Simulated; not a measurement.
**Optical spectrum of MoO2F2 (model structure), level by level**

Settings are changed, step by step, from a base run on MoO2F2 (model structure). The structure is a model built here, which may or may not match a known phase.

Calculated with an electronic-structure code; DFT, PBE, plane-wave PAW, default files, scalar-relativistic, independent-particle optical response without local fields.

### 1. The starting structure

The cell holds 5 atoms: 1 Mo, 2 F and 2 O. Cell: a = 3.802 Å, b = 3.802 Å, c = 31.001 Å, α = 90.0°, β = 90.0°, γ = 90.2°. All W replaced by Mo in a single layer of WO2F2. Vacuum lies along c. The height across the vacuum is the one that the program set for its solve, not the one typed.

### 2. Relaxation

Spectra hang on bond lengths, so the cell is first brought to its minimum.

This step: DFT, PBE, plane-wave PAW, default files, scalar-relativistic, relaxation.

File input.yaml:

```yaml
crystal:
  lattice:
    - [3.80211381, 0.0, 0.0]
    - [-0.01595855, 3.80208033, 0.0]
    - [0.0, 0.0, 19.66518055]
  atoms:
    - { symbol: Mo, position: [0.0, 0.0, 0.5] }
    - { symbol: F, position: [0.93195364, 0.06804636, 0.40845492] }
    - { symbol: F, position: [0.93195364, 0.06804636, 0.59154508] }
    - { symbol: O, position: [0.45464409, 0.04155594, 0.5] }
    - { symbol: O, position: [0.95844406, 0.54535591, 0.5] }
  periodic: [true, true, false]
kpoints:
  mp_grid: { grid: [7, 7, 1] }
scf:
  occupations: { method: fermi_dirac, width: 0.05 }
hamiltonian:
  xc: pbe
  pseudopotentials: { kind: paw }
output:
  forces: true
  stress: true
relax:
  f_tol: 0.02
  max_steps: 50
  cell: {}
```

On the command line:

```bash
$ dft run input.yaml --threads 4 --pin off --max-ram 8192MiB --backend cpu --events-out ev --progress --plain --runs-dir out
```

Numbers of over 12 decimals in the logs are rounded to 6 here.

The program printed:

```text
[...]
cell:  # Å, volume = 497.0975 Å³
    - [4.004369, 0.00175345, 0.0]
    - [-0.015054, 4.004341, 0.0]
    - [0.0, 0.0, 31.001002]
  atoms:
    - { symbol: Mo, position: [0.016905, -0.016905, 0.317170] }
    - { symbol: F, position: [0.923836, 0.076164, 0.259802] }
    - { symbol: F, position: [0.923836, 0.076164, 0.374538] }
    - { symbol: O, position: [0.444691, 0.032272, 0.317170] }
    - { symbol: O, position: [0.967728, 0.555309, 0.317170] }
[key lines of the parts left out:]
SCF converged after 8 iterations
Free energy (F): -7708.508513 eV
Fermi energy:    -7.384740 eV
P = ½ c Tr σ = 0.0467 N/m
```

The job ended after 15 s (4 threads of AMD EPYC 9R45, shared host; peak memory 0.83 GiB).

With the open boundary the program solves in a cell lengthened to 31.0 Å along the normal; volumes below are of that cell.

The steps of the relaxation:

```tsv
step	energy less that of the first step (eV)	largest force component (eV/Å)	volume (Å³)
1	0.0000	0.7353	448.15
2	-0.1019	0.6966	463.53
3	-0.1378	0.4957	474.60
4	-0.1532	0.1546	484.41
5	-0.1534	0.0404	486.28
6	-0.1536	0.0157	486.14
7*	-0.1991	0.0192	486.14
8	-0.1985	0.1348	493.39
9	-0.1981	0.0267	496.28
10	-0.1979	0.0090	496.85
11	-0.1978	0.0018	497.10
12*	-0.2056	0.0021	497.10
```

Relaxation steps marked * repeat the geometry before them on a plane-wave basis chosen anew for their cell, so energy and pressure can jump there.

Forces are held to the 4 operations that the run works with; a distortion that breaks them can't arise in this run.

```tsv
cell as run	before	after	change
a (Å)	3.802	4.004	+5.3 %
b (Å)	3.802	4.004	+5.3 %
γ (°)	90.24	90.19	-0.1 %
```

The atoms that moved most (Å, along periodic axes as changes of fractional coordinates times the final cell, across vacuum about the mean position):

```tsv
atom	dx	dy	dz	length
Mo1	0.068	-0.068	0.000	0.096
O5	0.037	0.040	0.000	0.054
O4	-0.040	-0.037	0.000	0.054
F3	-0.033	0.032	-0.022	0.051
F2	-0.033	0.032	0.022	0.051
```

The relaxation ends with a largest force component of 0.0021 eV/Å.

### 3. Spectrum

With the density converged, the vertical transitions are summed over the zone.

This step: DFT, PBE, plane-wave PAW, default files, scalar-relativistic, independent-particle optical response without local fields.

File input.yaml:

```yaml
crystal:
  lattice:
    - [4.0043688988, 0.0017534485, 0.0]
    - [-0.0150540389, 4.0043409855, 0.0]
    - [0.0, 0.0, 18.56]
  atoms:
    - { symbol: Mo, position: [0.0169050229, -0.0169050229, 0.5] }
    - { symbol: F, position: [0.9238356226, 0.0761643774, 0.4041780454] }
    - { symbol: F, position: [0.9238356226, 0.0761643774, 0.5958219546] }
    - { symbol: O, position: [0.4446912238, 0.0322720619, 0.5] }
    - { symbol: O, position: [0.9677279381, 0.5553087762, 0.5] }
kpoints:
  mp_grid: { grid: [7, 7, 1] }
scf:
  occupations: { method: fixed }
hamiltonian:
  xc: pbe
  pseudopotentials: { kind: paw }
output:
  optics:
    e_range: [0, 20]
    de: 0.05
    sigma: 0.05
    nscf_kmesh: { grid: [10, 10, 1] }
    bands: { spectra_wanted_up_to: 20 }
```

The program printed:

```text
[...]
Crystal: 5 atoms, lattice volume = 297.607 Å³
Basis set: ecut = 420 eV, 5843 PW (Γ)
Bands: 25, of which v1, the nominal top of the filled ones, is band 20 counted from 1 (19 counted from 0)
[...]
k-points: 16 of 49 (time reversal used)
[...]
SCF 1 converged in 9 iterations: F = -7708.508963 eV  dr2 = 7.73e-12
[...]
SCF converged after 9 iterations
Free energy (F): -7708.508963 eV
[...]
Fermi energy:    -6.096669 eV
[...]
(head of the table of spectra)
# eps_inf(xx yy zz) = 1.926151 1.927302 1.638688
# eps_inf_bands = all
# eps_inf_summed_bands(xx yy zz) = 1.896872 1.898030 1.609063
# eps_inf_completed(xx yy zz) = 1.926151 1.927302 1.638688
# k_sum = mesh_cells
# eps2_relative_error = 0.0013
# eps_inf_relative_error = 0.0044
# f_sum_n_eff(xx yy zz) = 20.457421 20.458824 20.588342 of n_electrons = 40.000000
# f_sum_n_eff_momentum_only(xx yy zz) = 18.151852 18.152835 18.427265
# n_bands = 87
# n_bands_set_by = photon_energy
# valid_up_to_ev = 27.049362
# evaluated_top_ev = 91.750000
# all_electron_strengths = true
# band_completion = completed
# lanczos_steps = 8
# wanted_up_to_ev = 20.000000
# change_inside_cells = 0.0010 (estimated)
```

It took 17 s on 4 threads; peak memory 1.4 GiB.

Read-outs, printed or worked out from the files:

| Quantity | Value |
| --- | --- |
| static polarisability along x | 1.368 Å |
| onset (0.5 % absorbance, or the direct gap if higher) | 4.134 eV |
| strongest absorbance peak | 5.075 eV |
| peak absorbance | 26.08 % |
| least direct gap on the mesh | 4.134 eV |
| bands summed | 87 |
| spectra valid up to | 27.05 eV |
| program's estimate of the k-sum error in Im epsilon | 0.13 % |
| electrons in the f-sum | 20.46 |

The absorbance of the free sheet, E ∥ x or y has structure finer than the step of the table below, so its rows give means over 0.5 eV, whole bins alone (the curve runs from 0 to 20 eV). Peaks (eV: height): 4.40: 16.7, 5.05: 25.6, 7.15: 16.4.

Table of absorbance of the free sheet, E ∥ x or y by photon energy; means over each step:

photon energy (eV), absorbance of the free sheet, E ∥ x or y (%) and a bar from the least value:
```
      3.5        0.0 
      4.0        1.6 ###
      4.5        9.1 ####################
      5.0       13.7 ##############################
      5.5        3.5 ########
      6.0        2.0 ####
      6.5        2.4 #####
      7.0        8.2 ##################
      7.5        7.7 #################
      8.0        5.6 ############
      8.5        4.9 ###########
      9.0        5.2 ###########
      9.5        4.3 #########
     10.0        3.3 #######
     10.5        2.8 ######
     11.0        2.5 ######
     11.5        2.5 #####
     12.0        2.4 #####
     12.5        2.4 #####
     13.0        2.1 #####
     13.5        2.7 ######
     14.0        2.6 ######
     14.5        2.5 #####
     15.0        2.6 ######
     15.5        3.2 #######
     16.0        3.5 ########
     16.5        3.1 #######
     17.0        3.7 ########
     17.5        3.9 ########
     18.0        3.8 ########
     18.5        3.6 ########
     19.0        4.2 #########
     19.5        4.7 ##########
```

### 4. Functional LDA

The cell stays as it is, so only the potential changes with the functional.

This step: DFT, LDA, plane-wave PAW, default files, scalar-relativistic, independent-particle optical response without local fields.

input.yaml, as its differences from that of step 3:

```diff
@@ -16,3 +16,3 @@
 hamiltonian:
-  xc: pbe
+  xc: lda
   pseudopotentials: { kind: paw }
```

The program printed:

```text
[...]
Crystal: 5 atoms, lattice volume = 297.607 Å³
Basis set: ecut = 420 eV, 5843 PW (Γ)
Bands: 25, of which v1, the nominal top of the filled ones, is band 20 counted from 1 (19 counted from 0)
[...]
k-points: 16 of 49 (time reversal used)
[...]
SCF 1 converged in 10 iterations: F = -7541.098218 eV  dr2 = 7.80e-12
[...]
SCF converged after 10 iterations
Free energy (F): -7541.098218 eV
[...]
Fermi energy:    -6.391116 eV
[...]
(head of the table of spectra)
# eps_inf(xx yy zz) = 1.943152 1.944307 1.649352
# eps_inf_bands = all
# eps_inf_summed_bands(xx yy zz) = 1.914382 1.915543 1.620256
# eps_inf_completed(xx yy zz) = 1.943152 1.944307 1.649352
# k_sum = mesh_cells
# eps2_relative_error = 0.0012
# eps_inf_relative_error = 0.0043
# f_sum_n_eff(xx yy zz) = 20.620757 20.622122 20.754573 of n_electrons = 40.000000
# f_sum_n_eff_momentum_only(xx yy zz) = 18.384958 18.385924 18.660925
# n_bands = 86
# n_bands_set_by = photon_energy
# valid_up_to_ev = 26.976393
# evaluated_top_ev = 91.200000
# all_electron_strengths = true
# band_completion = completed
# lanczos_steps = 9
# wanted_up_to_ev = 20.000000
# change_inside_cells = 0.0010 (estimated)
```

Run time: 17 s. Hardware: 4 threads; peak memory 1.5 GiB; 67 s of CPU time.

Numbers from this step:

| Property | Result |
| --- | --- |
| static polarisability along x | 1.393 Å |
| onset (0.5 % absorbance, or the direct gap if higher) | 4.102 eV |
| strongest absorbance peak | 5.048 eV |
| peak absorbance | 26.10 % |
| least direct gap on the mesh | 4.102 eV |
| bands summed | 86 |
| spectra valid up to | 26.98 eV |
| program's estimate of the k-sum error in Im epsilon | 0.12 % |
| electrons in the f-sum | 20.62 |

The absorbance of the free sheet has structure finer than the step of the table below, so its rows give means over 0.5 eV, whole bins alone (the curve runs from 0 to 20 eV). Peaks (eV: height): base run 4.40: 16.7, 5.05: 25.6, 7.15: 16.4; functional LDA 4.35: 17.1, 5.05: 26.1, 7.10: 16.8, 19.60: 7.34.

The runs together. The absorbance of the free sheet by photon energy; means over each step:

```tsv
photon energy (eV)	base run (%)	functional LDA (%)
3.5	0	0
4.0	1.56	1.98
4.5	9.08	9.06
5.0	13.7	13.7
5.5	3.51	3.55
6.0	1.99	1.98
6.5	2.43	2.62
7.0	8.21	8.59
7.5	7.74	7.52
8.0	5.56	5.46
8.5	4.87	4.89
9.0	5.19	5.29
9.5	4.30	4.38
10.0	3.33	3.27
10.5	2.79	2.86
11.0	2.52	2.59
11.5	2.49	2.42
12.0	2.41	2.49
12.5	2.43	2.40
13.0	2.07	2.37
13.5	2.69	2.63
14.0	2.57	2.77
14.5	2.45	2.64
15.0	2.65	2.82
15.5	3.19	3.62
16.0	3.46	3.36
16.5	3.11	3.18
17.0	3.68	3.71
17.5	3.86	3.78
18.0	3.82	3.88
18.5	3.63	3.86
19.0	4.19	4.43
19.5	4.68	5.85
```

The static polarisability goes from 1.37 to 1.39 Å, the least direct gap goes from 4.13 to 4.10 eV, the onset goes from 4.13 to 4.10 eV and the strongest peak goes from 5.07 to 5.05 eV, at about the same cost.

### 5. Scissors of 0.8 eV

A scissors shift moves all empty bands up rigidly, as a cheap stand-in for the quasiparticle correction.

This step: DFT, PBE, plane-wave PAW, default files, scalar-relativistic, independent-particle optical response without local fields.

input.yaml, as its differences from that of step 4:

```diff
@@ -16,3 +16,3 @@
 hamiltonian:
-  xc: lda
+  xc: pbe
   pseudopotentials: { kind: paw }
@@ -23,2 +23,3 @@
     sigma: 0.05
+    scissors: 0.8
     nscf_kmesh: { grid: [10, 10, 1] }
```

The program printed:

```text
[...]
Crystal: 5 atoms, lattice volume = 297.607 Å³
Basis set: ecut = 420 eV, 5843 PW (Γ)
Bands: 25, of which v1, the nominal top of the filled ones, is band 20 counted from 1 (19 counted from 0)
[...]
k-points: 16 of 49 (time reversal used)
[...]
SCF 1 converged in 9 iterations: F = -7708.508963 eV  dr2 = 7.73e-12
[...]
SCF converged after 9 iterations
Free energy (F): -7708.508963 eV
[...]
Fermi energy:    -6.096669 eV
[...]
(head of the table of spectra)
# eps_inf(xx yy zz) = 1.824878 1.825846 1.583362
# eps_inf_bands = all
# eps_inf_summed_bands(xx yy zz) = 1.793330 1.794305 1.551572
# eps_inf_completed(xx yy zz) = 1.824878 1.825846 1.583362
# k_sum = mesh_cells
# eps2_relative_error = 0.0013
# eps_inf_relative_error = 0.0045
# f_sum_n_eff(xx yy zz) = 19.884097 19.885592 20.058058 of n_electrons = 40.000000
# f_sum_n_eff_momentum_only(xx yy zz) = 17.709063 17.710086 18.018510
# n_bands = 82
# n_bands_set_by = photon_energy
# valid_up_to_ev = 26.787745
# evaluated_top_ev = 90.900000
# all_electron_strengths = true
# band_completion = completed
# lanczos_steps = 8
# wanted_up_to_ev = 20.000000
# change_inside_cells = 0.0011 (estimated)
```

Run time: 16 s. Hardware: 4 threads; peak memory 1.4 GiB; 64 s of CPU time.

Read-outs, printed or worked out from the files:

* static polarisability along x: 1.218 Å
* onset (0.5 % absorbance, or the direct gap if higher): 4.934 eV
* strongest absorbance peak: 5.874 eV
* peak absorbance: 28.77 %
* least direct gap on the mesh: 4.934 eV
* bands summed: 82
* spectra valid up to: 26.79 eV
* program's estimate of the k-sum error in Im epsilon: 0.13 %
* electrons in the f-sum: 19.88

The absorbance of the free sheet has structure finer than the step of the table below, so its rows give means over 0.5 eV, whole bins alone (the curve runs from 0 to 20 eV). Peaks (eV: height): base run 4.40: 16.7, 5.05: 25.6, 7.15: 16.4; scissors of 0.8 eV 5.20: 19.1, 5.85: 28.3, 7.95: 17.9.

The runs together. Table of absorbance of the free sheet by photon energy; means over each step:

```tsv
photon energy (eV)	base run (%)	scissors of 0.8 eV (%)
3.5	0	0
4.0	1.56	0
4.5	9.08	4.1e-5
5.0	13.7	7.70
5.5	3.51	8.23
6.0	1.99	13.7
6.5	2.43	3.05
7.0	8.21	2.02
7.5	7.74	3.81
8.0	5.56	10.9
8.5	4.87	7.56
9.0	5.19	5.36
9.5	4.30	5.45
10.0	3.33	5.35
10.5	2.79	4.26
11.0	2.52	3.33
11.5	2.49	2.87
12.0	2.41	2.66
12.5	2.43	2.56
13.0	2.07	2.64
13.5	2.69	2.44
14.0	2.57	2.34
14.5	2.45	2.81
15.0	2.65	2.76
15.5	3.19	2.46
16.0	3.46	3.24
16.5	3.11	3.51
17.0	3.68	3.28
17.5	3.86	3.55
18.0	3.82	3.79
18.5	3.63	4.15
19.0	4.19	3.93
19.5	4.68	4.04
```

The static polarisability goes from 1.37 to 1.22 Å, the least direct gap goes from 4.13 to 4.93 eV, the onset goes from 4.13 to 4.93 eV and the strongest peak goes from 5.07 to 5.87 eV, at about the same cost.

### 6. Another setting tried

In this try the input is made faulty on purpose, to show what that does.

input.yaml, as its differences from that of step 5:

```diff
@@ -15,2 +15,3 @@
   occupations: { method: fixed }
+  max_iter: 60
 hamiltonian:
@@ -21,5 +22,4 @@
     e_range: [0, 20]
-    de: 0.05
+    de: 1.0
     sigma: 0.05
-    scissors: 0.8
     nscf_kmesh: { grid: [10, 10, 1] }
```

The program printed:

```text
[...]
Crystal: 5 atoms, lattice volume = 297.607 Å³
Basis set: ecut = 420 eV, 5843 PW (Γ)
Bands: 25, of which v1, the nominal top of the filled ones, is band 20 counted from 1 (19 counted from 0)
Symmetry: 4 space group operations
[...]
k-points: 16 of 49 (time reversal used)
[...]
SCF iter   1: F=—  HF=-7708.506001 eV  |F-HF|=—  |Δ(HF+E_count)|=         —  Δρ=2.02e-3  dr2=6.46e-3  ethr=1.77e-3  ⟨swp⟩=5.8  Hψ=1931  notcnv=0  defer=40
[...]
SCF iter   9: F=-7708.508963 eV  HF=-7708.508963 eV  |F-HF|=1.46e-11  |Δ(HF+E_count)|=   3.58e-9  Δρ=7.02e-8  dr2=7.73e-12  ethr=1.00e-12  ⟨swp⟩=8.9  Hψ=1736  notcnv=0
SCF 1 converged in 9 iterations: F = -7708.508963 eV  dr2 = 7.73e-12
[...]
NSCF: frozen V_eff on 31 k-points
[...]
output.optics: what the bands over the 87 summed would add to eps1, eps2 and the energy-loss function is held between a lower and an upper bound (8 Lanczos steps). eps1, eps2 and their loss function (loss_summed_bands) are given on every row as the summed bands alone make them. Along an axis, on a row where the two bounds hold the loss function to about 1 % of the greater of itself and 0.5 % of |1/eps|, its cell (loss_completed) is given, with the completed eps1 and eps2 that it is formed of (a cell that is left empty reads nan in the table and null in the record). The two bounds hold it so along every axis on all 21 rows up to 20.000 eV. [rest of the remark cut]
SCF converged after 9 iterations
Free energy (F): -7708.508963 eV
[...]
Internal energy: -7708.508963 eV  (E = F + TS)
E sigma→0 (E₀):  -7708.508963 eV
Fermi energy:    -6.096669 eV
[...]
--- Band table (eV; the first three rows and the last of 16) ---
  k-point 0: bands = [... 16 lower, -7.9617, -7.5514, -7.4760, -7.3519, -2.8528, -2.6710, -2.4444, -0.5824, ... 1 higher]
  k-point 1: bands = [... 16 lower, -7.8214, -7.5232, -7.4147, -7.1999, -2.8588, -2.6336, -2.3515, -0.4134, ... 1 higher]
  k-point 2: bands = [... 16 lower, -7.7430, -7.5441, -7.1131, -7.0936, -2.5946, -2.5180, -2.0623, -0.4206, ... 1 higher]
  k-point 15: bands = [... 16 lower, -7.9988, -6.9270, -6.8365, -6.0967, -1.8549, -1.7515, -1.7320, 1.4618, ... 1 higher]
```

Wall time 17 s (4 threads); peak memory 1.5 GiB.

In the SCF lines HF is the Harris–Foulkes energy and dr2 the Hartree energy of the density residual, in eV; the loop may stop once dr2 is under the threshold and the program's other checks hold. Hψ counts applications of the Hamiltonian.

The run finished. A setting was moved off its sound value on purpose, so it serves as a test and not as the result.

The fault put into the input: rows far coarser than the lines (output.optics.de = 1.0).

The base run's input doesn't have this fault.

### 7. Biaxial strain, x -4.0 %, y -4.0 %

How does the response follow a deformation of the cell?

input.yaml, as its differences from that of step 6:

```diff
@@ -2,4 +2,4 @@
   lattice:
-    - [4.0043688988, 0.0017534485, 0.0]
-    - [-0.0150540389, 4.0043409855, 0.0]
+    - [3.8441941428, 0.0016833106, 0.0]
+    - [-0.0144518773, 3.844167346, 0.0]
     - [0.0, 0.0, 18.56]
@@ -15,3 +15,2 @@
   occupations: { method: fixed }
-  max_iter: 60
 hamiltonian:
@@ -22,3 +21,3 @@
     e_range: [0, 20]
-    de: 1.0
+    de: 0.05
     sigma: 0.05
```

The program printed:

```text
[...]
Crystal: 5 atoms, lattice volume = 274.275 Å³
Basis set: ecut = 420 eV, 5391 PW (Γ)
Bands: 25, of which v1, the nominal top of the filled ones, is band 20 counted from 1 (19 counted from 0)
[...]
k-points: 16 of 49 (time reversal used)
[...]
SCF 1 converged in 10 iterations: F = -7708.160610 eV  dr2 = 6.17e-13
[...]
SCF converged after 10 iterations
Free energy (F): -7708.160610 eV
[...]
Fermi energy:    -6.163780 eV
[...]
(head of the table of spectra)
# eps_inf(xx yy zz) = 1.857743 1.858702 1.654215
# eps_inf_bands = all
# eps_inf_summed_bands(xx yy zz) = 1.826508 1.827472 1.622271
# eps_inf_completed(xx yy zz) = 1.857743 1.858702 1.654215
# k_sum = mesh_cells
# eps2_relative_error = 0.0011
# eps_inf_relative_error = 0.0048
# f_sum_n_eff(xx yy zz) = 20.594824 20.596224 20.545610 of n_electrons = 40.000000
# f_sum_n_eff_momentum_only(xx yy zz) = 18.089367 18.090193 18.296426
# n_bands = 82
# n_bands_set_by = photon_energy
# valid_up_to_ev = 27.148129
# evaluated_top_ev = 90.900000
# all_electron_strengths = true
# band_completion = completed
# lanczos_steps = 7
# wanted_up_to_ev = 20.000000
# change_inside_cells = 0.0011 (estimated)
```

Elapsed: 15 s, on 4 threads; peak memory 1.4 GiB.

Numbers from this step:

- static polarisability along x: 1.267 Å
- onset (0.5 % absorbance, or the direct gap if higher): 4.621 eV
- strongest absorbance peak: 5.506 eV
- peak absorbance: 24.71 %
- least direct gap on the mesh: 4.606 eV
- spectra valid up to: 27.15 eV
- program's estimate of the k-sum error in Im epsilon: 0.11 %
- electrons in the f-sum: 20.59

The atoms keep their fractional positions in the strained cell; they aren't relaxed.

(Continued in part 2 of 2.)

[Logs are printed without paths, hosts, clocks, repeated set-up lines and the standing remarks that a program may print on its own settings, such as how far it seeks lower states.]

[Hosts, paths, dates, database ids (printed as entryN), source tags and the programs' standing remarks are cut or masked in the printed files.]
